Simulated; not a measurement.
# What SF6 (Im-3m) distorts into, part 2 of 2

Wanted: the energy along a soft mode of SF6 (Im-3m) and the structure at the end.

DFT PBEsol, scalar-relativistic, plane waves, PAW.

So far. Step 2 (Linear response at the zone centre): Before it was imposed, the acoustic sum rule was missed by 7.8e-5 eV/Å² and the charge sum rule by 2.4e-5 e. Small misses are needed for a sound result but don't prove that mesh and cutoff are converged. The lowest optical mode is imaginary, 11.3i cm⁻¹, so the energy falls along it.

## (3) The mode frozen in, largest atomic shift 0 Å

The mode followed lies at Γ with frequency 11.3i cm⁻¹ and is 3-fold degenerate, the softest among the wavevectors solved. At small amplitude the distorted cell has space group no. 12 by a symmetry search on the positions. The undistorted cell that holds it gives the zero of energy on the same k mesh.

input.yaml

```yaml
crystal:
  lattice:
    - [-3.1604623201, 3.1604623201, 3.1604623201]
    - [3.1604623201, -3.1604623201, 3.1604623201]
    - [3.1604623201, 3.1604623201, -3.1604623201]
  atoms:
    - { symbol: S, position: [0.0, 0.0, 0.0] }
    - { symbol: F, position: [0.7497239877, 0.7497239877, 0.0] }
    - { symbol: F, position: [0.2502760123, 0.2502760123, 0.0] }
    - { symbol: F, position: [0.0, 0.2502760123, 0.2502760123] }
    - { symbol: F, position: [0.0, 0.7497239877, 0.7497239877] }
    - { symbol: F, position: [0.7497239877, 0.0, 0.7497239877] }
    - { symbol: F, position: [0.2502760123, 0.0, 0.2502760123] }
kpoints:
  mp_grid: { grid: [4, 4, 4] }
hamiltonian:
  xc: pbesol
scf:
  occupations: { method: gaussian, width: 0.02 }
output:
  forces: true
  stress: true
  eigenvalues: true
```

Launch:

```bash
$ dft run input.yaml --threads 4 --pin off --max-ram 7168MiB --backend cpu --events-out ev --progress --plain --runs-dir out
```

Numbers of over 12 decimals in the logs are rounded to 6 here.

Output:

```text
[...]
Crystal: 7 atoms, lattice volume = 126.273 Å³
Basis set: ecut = 420 eV, 2491 PW (Γ), exchange–correlation on 80×80×80 points (8 copies of the dense FFT grid, shifted against one another)
Bands: 31, of which v1, the nominal top of the filled ones, is band 24 counted from 1 (23 counted from 0)
Symmetry: 48 space group operations
[...]
k-points: 8 of 64
[...]
k-point 0: bands = [... 20 lower, -5.0924, -3.9070, -3.9070, -3.9070, 2.5328, 6.1452, 8.0403, 8.0403, ... 2 higher]
  k-point 1: bands = [... 20 lower, -5.0470, -3.9342, -3.9238, -3.9231, 2.8381, 6.3828, 7.7393, 7.9007, ... 2 higher]
  k-point 2: bands = [... 20 lower, -4.9843, -3.9638, -3.9429, -3.9393, 3.1631, 6.7774, 7.4514, 7.7072, ... 2 higher]
  k-point 7: bands = [... 20 lower, -4.9666, -3.9305, -3.9305, -3.9305, 3.0094, 7.9911, 7.9911, 7.9911, ... 2 higher]
[key lines of the parts left out:]
SCF converged after 6 iterations
Free energy (F): -5683.864916 eV
Fermi energy:    -0.687036 eV
P = ⅓ Tr σ = 0.0096 GPa (0.096 kbar)
```

Run time: 0.46 s. Hardware: 4 threads of Intel Xeon Platinum 8488C (Sapphire Rapids), shared host; peak memory 0.44 GiB.

Numbers from this step:

```yaml
pressure: 0.009564 GPa
energy_from_the_undistorted_cell: 0 meV/atom
```

At this level the gap is 6.44 eV on the k-mesh of the self-consistent run, which can miss the band edges.

## (4) The mode frozen in, largest atomic shift 0.04 Å

The atoms are moved along the unstable eigenvector, the largest shift by 0.04 Å, with the cell fixed.

input.yaml, the sections that differ from step 3:

```yaml
crystal:
  lattice:
    - [-3.1604623201, 3.1604623201, 3.1604623201]
    - [3.1604623201, -3.1604623201, 3.1604623201]
    - [3.1604623201, 3.1604623201, -3.1604623201]
  atoms:
    - { symbol: S, position: [0.0, 0.0, 0.0] }
    - { symbol: F, position: [0.7497239877, 0.745249283, -0.0044747047] }
    - { symbol: F, position: [0.2502760123, 0.254750717, 0.0044747047] }
    - { symbol: F, position: [0.0, 0.2458013076, 0.254750717] }
    - { symbol: F, position: [0.0, 0.7541986924, 0.745249283] }
    - { symbol: F, position: [0.7497239877, 0.0044747047, 0.7541986924] }
    - { symbol: F, position: [0.2502760123, -0.0044747047, 0.2458013076] }
# kpoints, hamiltonian, scf, output: as in step 3
```

Output:

```text
[...]
Crystal: 7 atoms, lattice volume = 126.273 Å³
Basis set: ecut = 420 eV, 2491 PW (Γ), exchange–correlation on 80×80×80 points (8 copies of the dense FFT grid, shifted against one another)
Bands: 31, of which v1, the nominal top of the filled ones, is band 24 counted from 1 (23 counted from 0)
Symmetry: 4 space group operations
[...]
k-points: 24 of 64
[...]
k-point 0: bands = [... 20 lower, -5.0909, -3.9077, -3.9077, -3.9074, 2.5242, 6.1444, 8.0247, 8.0276, ... 2 higher]
  k-point 1: bands = [... 20 lower, -5.0462, -3.9348, -3.9244, -3.9234, 2.8285, 6.3815, 7.7280, 7.8918, ... 2 higher]
  k-point 2: bands = [... 20 lower, -4.9837, -3.9643, -3.9433, -3.9395, 3.1522, 6.7734, 7.4424, 7.7079, ... 2 higher]
  k-point 23: bands = [... 20 lower, -4.9648, -3.9315, -3.9311, -3.9309, 2.9999, 7.9760, 7.9814, 7.9836, ... 2 higher]
[key lines of the parts left out:]
SCF converged after 6 iterations
Free energy (F): -5683.864929 eV
Fermi energy:    -0.691634 eV
P = ⅓ Tr σ = -0.0399 GPa (-0.399 kbar)
```

The job ended after 0.88 s (4 threads; peak memory 0.49 GiB; 3 s of CPU time).

Numbers from this step:

```
pressure                         : -0.03987 GPa
gap on the k-mesh                : 6.432 eV
energy from the undistorted cell : -0.002 meV/atom
```

The energy, extrapolated to zero smearing, is 0.00 meV/atom against the undistorted cell.

The run ends at a pressure of -0.04 GPa, with forces up to 0.016 eV/Å.

## (5) Energy along the mode, all amplitudes (two of the runs are shown above)

An imaginary frequency means negative curvature, so the energy should fall and then rise again as anharmonic terms take over.

Numbers from this step:

```
depth at the lowest point sampled  : 0.002 meV/atom
largest atomic shift at that point : 0.04 Å
```

Table of energy from the parent by largest atomic shift:

| largest atomic shift (Å) | energy from the parent (meV/atom) |
| --- | --- |
| 0.000 | 0 |
| 0.040 | -0.002 |
| 0.080 | 0.02 |
| 0.140 | 0.288 |
| 0.220 | 1.89 |
| 0.320 | 8.38 |

Displacement at unit largest shift by atom:

| atom | x (Å) | y (Å) | z (Å) | size |
| --- | --- | --- | --- | --- |
| S1 | 0.000 | 0.000 | 0.000 | 0.000 |
| F2 | -0.707 | 0.000 | 0.000 | 0.707 |
| F3 | 0.707 | 0.000 | 0.000 | 0.707 |
| F4 | 0.000 | 0.707 | -0.707 | 1.000 |
| F5 | 0.000 | -0.707 | 0.707 | 1.000 |
| F6 | 0.707 | 0.000 | 0.000 | 0.707 |
| F7 | -0.707 | 0.000 | 0.000 | 0.707 |

## (6) Results

```
unstable mode of the parent        : q = (0, 0, 0), 11i cm⁻¹
depth at the lowest point sampled  : 0.002 meV/atom
largest atomic shift at that point : 0.04 Å
```

**Reading.** Freezing this pattern in gains under 0.02 meV/atom on the steps tried, so a well, if there is one, is too shallow to show. Molecules or layers are held here by dispersion, which a functional without a dispersion term lacks, so the volume and the soft modes are poorly fixed (LDA binds such crystals far too tightly, GGAs too loosely). These are harmonic frequencies at zero temperature: anharmonic shifts, linewidths and thermal expansion are left out.

[Logs are printed without paths, hosts, clocks, repeated set-up lines and the standing remarks that a program may print on its own settings, such as how far it seeks lower states.]

[Hosts, paths, dates, database ids (printed as entryN), source tags and the programs' standing remarks are cut or masked in the printed files.]
